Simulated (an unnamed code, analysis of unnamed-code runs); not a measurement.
# A defect in a sheet: V_Cl-H in monolayer RhCl3, part 2 of 3

We look for the structure, spin, formation energy and gap states of neutral V_Cl-H in monolayer RhCl3. Model: a cell of 32 host atoms with 1 Cl taken out and 1 H put in.

unnamed code; plane-wave PAW DFT, PBE, LDA and PBEsol; supercells relaxed in a periodic cell with vacuum, the primitive cell and the final single points with the Coulomb interaction cut along the normal.

So far, gap on the k-mesh (eV): step 4 (band edges against the vacuum level) 1.65.

## (5) Relaxing the neutral defect

Level of this step: plane-wave PAW DFT, PBE, fully periodic cell with vacuum; relaxation of a defect in a monolayer at fixed charge, a uniform background where charged (unnamed code).

Atoms start from random displacements, so no symmetry is imposed. The relaxation runs in a plain periodic cell, 17 Å high against 32 Å with the cut-off, with 14 Å between the perfect sheet and its image; that is cheaper, but a defect with a dipole feels the field of its images there. Several total moments are run in turn (0 without spin polarisation, the others held), because an open shell can settle in more than one spin state.

File q0.relax/input.yaml:

```yaml
crystal:
  lattice:
    - [12.14867654, -0.0034995, 0.0]
    - [-6.07232546, 10.52222493, 0.0]
    - [0.0, 0.0, 17.0]
  atoms:
    - { symbol: Rh, position: [0.34015467, 0.00683549, 0.5] }
    - { symbol: Rh, position: [0.00683549, 0.34015467, 0.5] }
    - { symbol: Cl, position: [-0.0035335, 0.4964665, 0.57697655] }
    - { symbol: Cl, position: [0.17350068, 0.35056387, 0.57702605] }
    - { symbol: Cl, position: [0.35056387, 0.17350068, 0.57702605] }
    - { symbol: Cl, position: [0.35052367, 0.35052367, 0.42302345] }
    - { symbol: Cl, position: [0.49642629, 0.17348948, 0.42297395] }
    - { symbol: Cl, position: [0.17348948, 0.49642629, 0.42297395] }
    - { symbol: Rh, position: [0.34015467, 0.50683549, 0.5] }
    - { symbol: Rh, position: [0.00683549, 0.84015467, 0.5] }
    - { symbol: Cl, position: [-0.0035335, 0.9964665, 0.57697655] }
    - { symbol: Cl, position: [0.17350068, 0.85056387, 0.57702605] }
    - { symbol: Cl, position: [0.35056387, 0.67350068, 0.57702605] }
    - { symbol: Cl, position: [0.35052367, 0.85052367, 0.42302345] }
    - { symbol: Cl, position: [0.49642629, 0.67348948, 0.42297395] }
    - { symbol: Cl, position: [0.17348948, 0.99642629, 0.42297395] }
    - { symbol: Rh, position: [0.84015467, 0.00683549, 0.5] }
    - { symbol: Rh, position: [0.50683549, 0.34015467, 0.5] }
    - { symbol: Cl, position: [0.67350068, 0.35056387, 0.57702605] }
    - { symbol: Cl, position: [0.85056387, 0.17350068, 0.57702605] }
    - { symbol: Cl, position: [0.85052367, 0.35052367, 0.42302345] }
    - { symbol: Cl, position: [0.99642629, 0.17348948, 0.42297395] }
    - { symbol: Cl, position: [0.67348948, 0.49642629, 0.42297395] }
    - { symbol: Rh, position: [0.84015467, 0.50683549, 0.5] }
    - { symbol: Rh, position: [0.50683549, 0.84015467, 0.5] }
    - { symbol: Cl, position: [0.4964665, 0.9964665, 0.57697655] }
    - { symbol: Cl, position: [0.67350068, 0.85056387, 0.57702605] }
    - { symbol: Cl, position: [0.85056387, 0.67350068, 0.57702605] }
    - { symbol: Cl, position: [0.85052367, 0.85052367, 0.42302345] }
    - { symbol: Cl, position: [0.99642629, 0.67348948, 0.42297395] }
    - { symbol: Cl, position: [0.67348948, 0.99642629, 0.42297395] }
    - { symbol: H, position: [0.457673, 0.50185, 0.55395388] }
basis:
  ecutwfc: 420
  xc_grid: 2
hamiltonian:
  xc: pbe
kpoints:
  mp_grid: { grid: [1, 1, 1] }
scf:
  occupations: { method: fixed }
  max_iter: 80
output:
  forces: true
relax:
  f_tol: 0.02
  max_steps: 80
  random_displacement: { amplitude: 0.05, seed: 6730 }
```

On the command line:

```console
$ dft run input.yaml --threads 4 --pin off --max-ram 10362MiB --backend cpu --events-out ev --progress --plain --runs-dir out
```

Numbers of over 12 decimals in the logs are rounded to 6 here.

The log of the run:

```text
[...]
Crystal: 32 atoms, lattice volume = 2172.768 Å³
Basis set: ecut = 420 eV, 42411 PW (Γ), exchange–correlation on 180×180×240 points (8 copies of the dense FFT grid, shifted against one another)
Bands: 181, of which v1, the nominal top of the filled ones, is band 149 counted from 1 (148 counted from 0)
Symmetry: 1 space group operations
k-points: 1
[...]
SCF iter   1: F=—  HF=-76085.695976 eV  |F-HF|=—  |Δ(HF+E_count)|=         —  Δρ=3.34e-3  dr2=3.82e-1  ethr=1.77e-3  ⟨swp⟩=5.0  Hψ=579  notcnv=0  defer=26
[...]
SCF iter   8: F=-76085.674297 eV  HF=-76085.674292 eV  |F-HF|=5.34e-6  |Δ(HF+E_count)|=   1.88e-6  Δρ=1.87e-5  dr2=8.80e-6  ethr=3.36e-9  ⟨swp⟩=3.0  Hψ=665  notcnv=0
SCF 1 converged in 8 iterations: F = -76085.674297 eV  dr2 = 8.80e-6
[...]
relax step   1: F+E_penalty+E_count = -76085.67429746 eV  Δ(F+E_penalty+E_count) = +0.000e0 eV  max|allowed force component| = 2.342e0 eV/Å  Δτ_max = 0.0000 Å  (8 SCF iters, dr2 threshold 1.00e-5 eV, accepted)
[...]
relax step   2: F+E_penalty+E_count = -76086.14836228 eV  Δ(F+E_penalty+E_count) = -4.741e-1 eV  max|allowed force component| = 5.225e-1 eV/Å  Δτ_max = 0.1930 Å  (8 SCF iters, dr2 threshold 1.00e-4 eV, accepted)
relax step   3: F+E_penalty+E_count = -76086.27231497 eV  Δ(F+E_penalty+E_count) = -1.240e-1 eV  max|allowed force component| = 2.091e-1 eV/Å  Δτ_max = 0.0870 Å  (7 SCF iters, dr2 threshold 1.71e-5 eV, accepted)
relax step   4: F+E_penalty+E_count = -76086.32247113 eV  Δ(F+E_penalty+E_count) = -5.016e-2 eV  max|allowed force component| = 3.720e-1 eV/Å  Δτ_max = 0.1288 Å  (9 SCF iters, dr2 threshold 2.73e-6 eV, accepted)
relax step   5: F+E_penalty+E_count = -76086.35692693 eV  Δ(F+E_penalty+E_count) = -3.446e-2 eV  max|allowed force component| = 3.925e-1 eV/Å  Δτ_max = 0.1936 Å  (7 SCF iters, dr2 threshold 2.22e-5 eV, accepted)
relax step   6: F+E_penalty+E_count = -76086.36849296 eV  Δ(F+E_penalty+E_count) = -1.157e-2 eV  max|allowed force component| = 2.201e-1 eV/Å  Δτ_max = 0.0964 Å  (6 SCF iters, dr2 threshold 1.00e-4 eV, accepted)
relax step   7: F+E_penalty+E_count = -76086.37937313 eV  Δ(F+E_penalty+E_count) = -1.088e-2 eV  max|allowed force component| = 1.198e-2 eV/Å  Δτ_max = 0.0496 Å  (6 SCF iters, dr2 threshold 1.52e-5 eV, accepted)
[...]
relax step   8: F+E_penalty+E_count = -76086.37937764 eV  Δ(F+E_penalty+E_count) = -4.510e-6 eV  max|allowed force component| = 9.965e-3 eV/Å  Δτ_max = 0.0000 Å  (5 SCF iters, accepted)
SCF converged after 5 iterations
Free energy (F): -76086.379378 eV
[...]
Internal energy: -76086.379378 eV  (E = F + TS)
E sigma→0 (E₀):  -76086.379378 eV
Fermi energy:    -2.747924 eV
[...]
--- Forces (eV/Å), atoms counted from 1 ---
  atom   1  Rh    -0.00203063    -0.00169281     0.00713428
  atom   2  Rh     0.00454804     0.00343388     0.00718669
  atom   3  Cl    -0.00131773    -0.00301256    -0.00296466
  atom   4  Cl     0.00182321     0.00418561    -0.00193235
  atom   5  Cl    -0.00118213    -0.00225524    -0.00076621
  atom   6  Cl    -0.00109514     0.00134617    -0.00607267
  atom   7  Cl    -0.00097030    -0.00061699     0.00820848
  atom   8  Cl     0.00414595    -0.00367138     0.00346509
  atom   9  Rh    -0.00280542    -0.00285299     0.00777619
  atom  10  Rh     0.00996471     0.00419794    -0.00922055
  atom  11  Cl    -0.00118948     0.00049444    -0.00117095
  atom  12  Cl     0.00437877     0.00236969    -0.00032202
  atom  13  Cl     0.00481900     0.00326074    -0.00063341
  atom  14  Cl     0.00259902     0.00172157    -0.00612390
  atom  15  Cl    -0.00237074    -0.00324542     0.00223965
  atom  16  Cl    -0.00540091     0.00218125    -0.00737299
  atom  17  Rh    -0.00248063     0.00771236    -0.00161494
  atom  18  Rh    -0.00180362    -0.00976763     0.00482534
  atom  19  Cl     0.00141349     0.00391161    -0.00461158
  atom  20  Cl    -0.00336055     0.00612518    -0.00326261
  atom  21  Cl    -0.00081614     0.00022361    -0.00632274
  atom  22  Cl     0.00062532    -0.00483687    -0.00349315
  atom  23  Cl    -0.00230975     0.00040235     0.00273626
  atom  24  Rh    -0.00668096     0.00193227     0.00700740
  atom  25  Rh     0.00311144    -0.00203553     0.00849230
  atom  26  Cl     0.00059347    -0.00281073    -0.00339699
  atom  27  Cl     0.00069903    -0.00714731    -0.00499202
  atom  28  Cl    -0.00362830    -0.00449785    -0.00263825
  atom  29  Cl    -0.00148871    -0.00600126     0.00672941
  atom  30  Cl     0.00071751     0.00520448     0.00539831
  atom  31  Cl     0.00476938     0.00202635     0.00208483
  atom  32  H     -0.00327656     0.00371448    -0.00636806
  max |Σ_I F_I| component: 4.18e-6 eV/Å
--- Relaxed structure (8 steps of the walk, 8 accepted, 0 SCFs on fresh bases) ---
  F+E_penalty+E_count = -76086.37937764 eV   max|allowed force component| = 9.965e-3 eV/Å
  atoms:
    - { symbol: Rh, position: [0.344041, 0.007366, 0.502179] }
    - { symbol: Rh, position: [0.007078, 0.344244, 0.502238] }
    - { symbol: Cl, position: [-0.010962, 0.496292, 0.581000] }
    - { symbol: Cl, position: [0.176628, 0.344741, 0.573063] }
    - { symbol: Cl, position: [0.344687, 0.176971, 0.573041] }
    - { symbol: Cl, position: [0.341517, 0.341717, 0.409636] }
    - { symbol: Cl, position: [0.506014, 0.178218, 0.430345] }
    - { symbol: Cl, position: [0.177991, 0.506357, 0.430530] }
    - { symbol: Rh, position: [0.348059, 0.493558, 0.494987] }
    - { symbol: Rh, position: [0.010216, 0.843616, 0.498879] }
    - { symbol: Cl, position: [0.003656, 1.003858, 0.573532] }
    - { symbol: Cl, position: [0.174353, 0.851243, 0.577251] }
    - { symbol: Cl, position: [0.370571, 0.658231, 0.582194] }
    - { symbol: Cl, position: [0.351691, 0.844857, 0.429175] }
    - { symbol: Cl, position: [0.505351, 0.669713, 0.423912] }
    - { symbol: Cl, position: [0.180140, 0.995318, 0.421369] }
    - { symbol: Rh, position: [0.843433, 0.010526, 0.498879] }
    - { symbol: Rh, position: [0.493403, 0.348377, 0.494980] }
    - { symbol: Cl, position: [0.658022, 0.370903, 0.582241] }
    - { symbol: Cl, position: [0.851101, 0.174567, 0.577343] }
    - { symbol: Cl, position: [0.844662, 0.351958, 0.429209] }
    - { symbol: Cl, position: [0.995176, 0.180447, 0.421358] }
    - { symbol: Cl, position: [0.669508, 0.505503, 0.423834] }
    - { symbol: Rh, position: [0.833785, 0.511292, 0.503073] }
    - { symbol: Rh, position: [0.511045, 0.834032, 0.503076] }
    - { symbol: Cl, position: [0.496030, 0.989321, 0.580958] }
    - { symbol: Cl, position: [0.682411, 0.850945, 0.577106] }
    - { symbol: Cl, position: [0.850518, 0.682643, 0.577035] }
    - { symbol: Cl, position: [0.857164, 0.857454, 0.420165] }
    - { symbol: Cl, position: [0.994991, 0.671699, 0.424813] }
    - { symbol: Cl, position: [0.671484, 0.995360, 0.424898] }
    - { symbol: H, position: [0.465681, 0.465699, 0.541191] }
```

The job ended after 30 s (4 threads of Intel Xeon 6975P-C (Granite Rapids), shared host; peak memory 1.9 GiB).

In the next tables energies count from the displaced start, and moves from the positions in the input.

Relaxation path:

| step | energy less that of the first step (eV) | largest force component (eV/Å) |
| --- | --- | --- |
| 1 | 0.0000 | 2.3422 |
| 2 | -0.4741 | 0.5225 |
| 3 | -0.5980 | 0.2091 |
| 4 | -0.6482 | 0.3720 |
| 5 | -0.6826 | 0.3925 |
| 6 | -0.6942 | 0.2201 |
| 7 | -0.7051 | 0.0120 |
| 8 | -0.7051 | 0.0100 |

The atoms that moved most (Å, from the sites as typed, ahead of the random displacement, the mean shift of all atoms taken out):

| atom | dx | dy | dz | length |
| --- | --- | --- | --- | --- |
| H32 | 0.303 | -0.380 | -0.220 | 0.534 |
| Cl19 | -0.325 | 0.214 | 0.085 | 0.399 |
| Cl13 | 0.322 | -0.161 | 0.084 | 0.370 |
| Rh18 | -0.227 | 0.087 | -0.089 | 0.259 |
| Cl6 | -0.070 | -0.093 | -0.231 | 0.259 |
| Rh9 | 0.163 | -0.140 | -0.089 | 0.232 |
| Cl8 | -0.019 | 0.105 | 0.125 | 0.164 |
| Cl23 | -0.117 | 0.096 | 0.011 | 0.152 |

Final coordinates:

```xyz
32
Lattice="12.1487 -0.0035 0.0000 -6.0723 10.5222 0.0000 0.0000 0.0000 17.0000" Properties=species:S:1:pos:R:3
Rh    4.1349    0.0763    8.5370
Rh   -2.0044    3.6222    8.5380
Cl   -3.1468    5.2221    9.8770
Cl    0.0524    3.6268    9.7421
Cl    3.1129    1.8609    9.7417
Cl    2.0740    3.5944    6.9638
Cl    5.0652    1.8735    7.3159
Cl   -0.9124    5.3274    7.3190
Rh    1.2314    5.1921    8.4148
Rh   -4.9986    8.8767    8.4809
Cl   -6.0513   10.5628    9.7500
Cl   -3.0509    8.9564    9.8133
Cl    0.5050    6.9248    9.8973
Cl   -0.8577    8.8885    7.2960
Cl    2.0726    7.0451    7.2065
Cl   -3.8554   10.4723    7.1633
Rh   10.1827    0.1078    8.4809
Rh    3.8787    3.6640    8.4147
Cl    5.7419    3.9004    9.8981
Cl    9.2797    1.8339    9.8148
Cl    8.1243    3.7004    7.2965
Cl   10.9943    1.8952    7.1631
Cl    5.0641    5.3167    7.2052
Rh    7.0247    5.3770    8.5522
Rh    1.1440    8.7741    8.5523
Cl    0.0186   10.4081    9.8763
Cl    3.1232    8.9514    9.8108
Cl    6.1874    7.1800    9.8096
Cl    5.2067    9.0193    7.1428
Cl    8.0091    7.0643    7.2218
Cl    2.1135   10.4710    7.2233
H     2.8295    4.8986    9.2002
```

The atoms nearest to the centre after the run:

| atom | distance (Å) |
| --- | --- |
| H32 | 0.688 |
| Rh18 | 2.242 |
| Rh9 | 2.246 |
| Cl19 | 3.030 |
| Cl13 | 3.035 |
| Cl23 | 3.251 |
| Cl15 | 3.252 |
| Cl6 | 3.384 |
| Cl5 | 3.399 |
| Cl4 | 3.403 |

All neutral relaxations:

| moment (μB) | filling | outcome | structures computed | largest displacement from the input (Å) | added thickness (Å) | time |
| --- | --- | --- | --- | --- | --- | --- |
| 0 | fixed | converged | 8 | 0.53 | 0.32 | 30 s |
| 2 | smeared | converged | 10 | 0.23 | 0.19 | 90 s |

With the common shift of the atoms taken out, the largest displacement is 0.53 Å, and the sheet with its defect is 0.32 Å thicker than the perfect one.

## (6) Energies and states on the vacuum scale

Single points with the cut-off give energies without the images along the normal, and levels against the vacuum; the images in the plane remain.

The cell differs from the one that the last finished run ended in (c 17.000 → 32.000 Å).

File q0.point.pbe/input.yaml:

```yaml
crystal:
  lattice:
    - [12.14867654, -0.0034995, 0.0]
    - [-6.07232546, 10.52222493, 0.0]
    - [0.0, 0.0, 32.0]
  atoms:
    - { symbol: Rh, position: [0.34404124, 0.00736553, 0.5011575] }
    - { symbol: Rh, position: [0.00707752, 0.34424366, 0.50118873] }
[... 6 atom lines left out ...]
    - { symbol: Rh, position: [0.3480589, 0.49355754, 0.4973368] }
[... 3 atom lines left out ...]
    - { symbol: Cl, position: [0.37057125, 0.65823129, 0.5436658] }
[... 4 atom lines left out ...]
    - { symbol: Rh, position: [0.49340294, 0.34837718, 0.49733335] }
    - { symbol: Cl, position: [0.65802194, 0.37090269, 0.54369057] }
[... 3 atom lines left out ...]
    - { symbol: Cl, position: [0.66950813, 0.50550292, 0.45953691] }
[... 8 atom lines left out ...]
    - { symbol: H, position: [0.46568084, 0.46569894, 0.52188265] }
  periodic: [true, true, false]
basis:
  ecutwfc: 420
  xc_grid: 2
hamiltonian:
  xc: pbe
kpoints:
  mp_grid: { grid: [1, 1, 1] }
scf:
  occupations: { method: fixed }
  max_iter: 80
output:
  forces: true
  eigenvalues: true
  eigenstates: { localisation: true }
  populations: true
  dos: { e_range: [-4, 4], de: 0.05, method: smearing }
checkpoint:
  write: "../q0.point.pbe.run"
  compress: false
  write_wavefunctions: false
  write_every: 100000
```

The log of the run:

```text
[...]
Crystal: 32 atoms, lattice volume = 4089.915 Å³
Basis set: ecut = 420 eV, 79881 PW (Γ), exchange–correlation on 180×180×432 points (8 copies of the dense FFT grid, shifted against one another)
Bands: 181, of which v1, the nominal top of the filled ones, is band 149 counted from 1 (148 counted from 0)
Symmetry: 1 space group operations
[...]
k-points: 1
[...]
SCF iter   1: F=—  HF=-76086.407168 eV  |F-HF|=—  |Δ(HF+E_count)|=         —  Δρ=2.29e-3  dr2=1.84e-1  ethr=1.77e-3  ⟨swp⟩=7.0  Hψ=831  notcnv=0  defer=28
[...]
SCF iter  11: F=-76086.379410 eV  HF=-76086.379410 eV  |F-HF|=1.52e-7  |Δ(HF+E_count)|=   3.29e-7  Δρ=1.28e-6  dr2=5.43e-8  ethr=3.36e-11  ⟨swp⟩=44.0  Hψ=1703  notcnv=0
SCF 1 converged in 11 iterations: F = -76086.379410 eV  dr2 = 5.43e-8
[...]
SCF converged after 11 iterations
Free energy (F): -76086.379410 eV
[...]
Internal energy: -76086.379410 eV  (E = F + TS)
E sigma→0 (E₀):  -76086.379410 eV
Fermi energy:    -6.516864 eV
[...]
--- Forces (eV/Å), atoms counted from 1 ---
  atom   1  Rh    -0.00204804    -0.00171021     0.00741326
  atom   2  Rh     0.00456046     0.00342390     0.00745982
  [... 1 atom left out ...]
  atom   4  Cl     0.00177189     0.00428451    -0.00202622
  atom   5  Cl    -0.00107125    -0.00224308    -0.00086164
  atom   6  Cl    -0.00116489     0.00121758    -0.00620407
  [... 2 atoms left out ...]
  atom   9  Rh    -0.00296455    -0.00286682     0.00800022
  [... 3 atoms left out ...]
  atom  13  Cl     0.00490835     0.00325896    -0.00075738
  [... 1 atom left out ...]
  atom  15  Cl    -0.00226382    -0.00323752     0.00214643
  [... 2 atoms left out ...]
  atom  18  Rh    -0.00174602    -0.00988450     0.00507394
  atom  19  Cl     0.00136617     0.00398752    -0.00473205
  [... 3 atoms left out ...]
  atom  23  Cl    -0.00236041     0.00049668     0.00264427
  [... 8 atoms left out ...]
  atom  32  H     -0.00324866     0.00371070    -0.00633499
  max |Σ_I F_I| component: 2.18e-5 eV/Å
--- Band table (eV) ---
[...]
° read free of the cell's end (the report's vacuum.weakly_bound_levels)
--- Löwdin populations: 32 sites ---
  site symbol       q [e]
     0     Rh     16.3244
     1     Rh     16.3244
  [... 1 atom left out ...]
     3     Cl      7.1696
     4     Cl      7.1695
     5     Cl      7.1242
  [... 2 atoms left out ...]
     8     Rh     16.3715
  [... 3 atoms left out ...]
    12     Cl      7.1830
  [... 1 atom left out ...]
    14     Cl      7.1656
  [... 2 atoms left out ...]
    17     Rh     16.3721
    18     Cl      7.1830
  [... 3 atoms left out ...]
    22     Cl      7.1655
  [... 8 atoms left out ...]
    31      H      1.1236
  spilling = 0.004674 (of n_electrons = 298.000000)
```

Elapsed: 16 s, on 4 threads; peak memory 3.2 GiB.

With the cut-off the largest force on the relaxed structure is 0.014 eV/Å, so the structure stays at rest.

States next to the filling edge at the first k-point, on the run's own zero (eigenstates.tsv). The participation number counts the atoms that a state is spread over, of 32; bands count from 0.

| spin | band | energy (eV) | occupation | participation | largest share on | share |
| --- | --- | --- | --- | --- | --- | --- |
| both | 143 | -6.760 | 2.00 | 13.5 | Rh24 | 0.13 |
| both | 144 | -6.741 | 2.00 | 13.8 | Rh1 | 0.13 |
| both | 145 | -6.688 | 2.00 | 9.3 | Rh9 | 0.20 |
| both | 146 | -6.648 | 2.00 | 14.1 | Rh1 | 0.13 |
| both | 147 | -6.518 | 2.00 | 17.1 | Rh25 | 0.11 |
| both | 148 | -6.517 | 2.00 | 15.3 | Rh9 | 0.12 |
| both | 149 | -5.574 | 0.00 | 6.1 | Rh9 | 0.26 |
| both | 150 | -5.027 | 0.00 | 11.3 | Rh25 | 0.15 |
| both | 151 | -4.975 | 0.00 | 19.2 | Rh9 | 0.10 |
| both | 152 | -4.970 | 0.00 | 13.0 | Rh24 | 0.15 |
| both | 153 | -4.905 | 0.00 | 10.1 | Rh1 | 0.20 |

Under PBE at the zone centre alone, the highest filled state is spread over 15 of 32 atoms, and the lowest empty one, 0.94 eV above it, is spread over 6 of 32 atoms.

Löwdin populations of the atoms near the centre, and their excess over far atoms of the same element, which can also hold differences between inequivalent host sites (the log counts sites from 0):

| atom | distance from the centre (Å) | electrons | excess |
| --- | --- | --- | --- |
| H32 | 0.69 | 1.124 | - |
| Rh18 | 2.24 | 16.372 | 0.045 |
| Rh9 | 2.25 | 16.372 | 0.045 |
| Cl19 | 3.03 | 7.183 | 0.019 |
| Cl13 | 3.04 | 7.183 | 0.019 |
| Cl23 | 3.25 | 7.166 | 0.001 |
| Cl15 | 3.25 | 7.166 | 0.001 |
| Cl6 | 3.38 | 7.124 | -0.040 |

Formation energy from total energies, with Cl (Cl2 molecule) and H (H2 molecule) as references:

| total moment (μB) | formation energy (eV) |
| --- | --- |
| 0 | 1.66 |
| 2 | 2.33 |

At the limits that the elements set: 1.66 eV (Cl-rich) and 0.75 eV (Rh-rich); other compounds of these elements are not counted.

Levels in the gap that spread over about a quarter of the atoms at most (wider ones, and those within about 0.1 eV of an edge, are left out):

| spin | occupation | above the perfect sheet's valence top (eV) | atoms it spreads over |
| --- | --- | --- | --- |
| both | 0.00 | 0.99 | 6.1 |

(Continued in part 3 of 3.)

[Logs are printed without paths, hosts, clocks, repeated set-up lines and the standing remarks that a program may print on its own settings, such as how far it seeks lower states.]

[Hosts, paths, dates, database ids (printed as entryN), source tags and the programs' standing remarks are cut or masked in the printed files.]

[Maps of the electrostatic potential energy from the unnamed code leave out the sawtooth potential of an applied field or a dipole correction, so their vacuum need not be flat.]
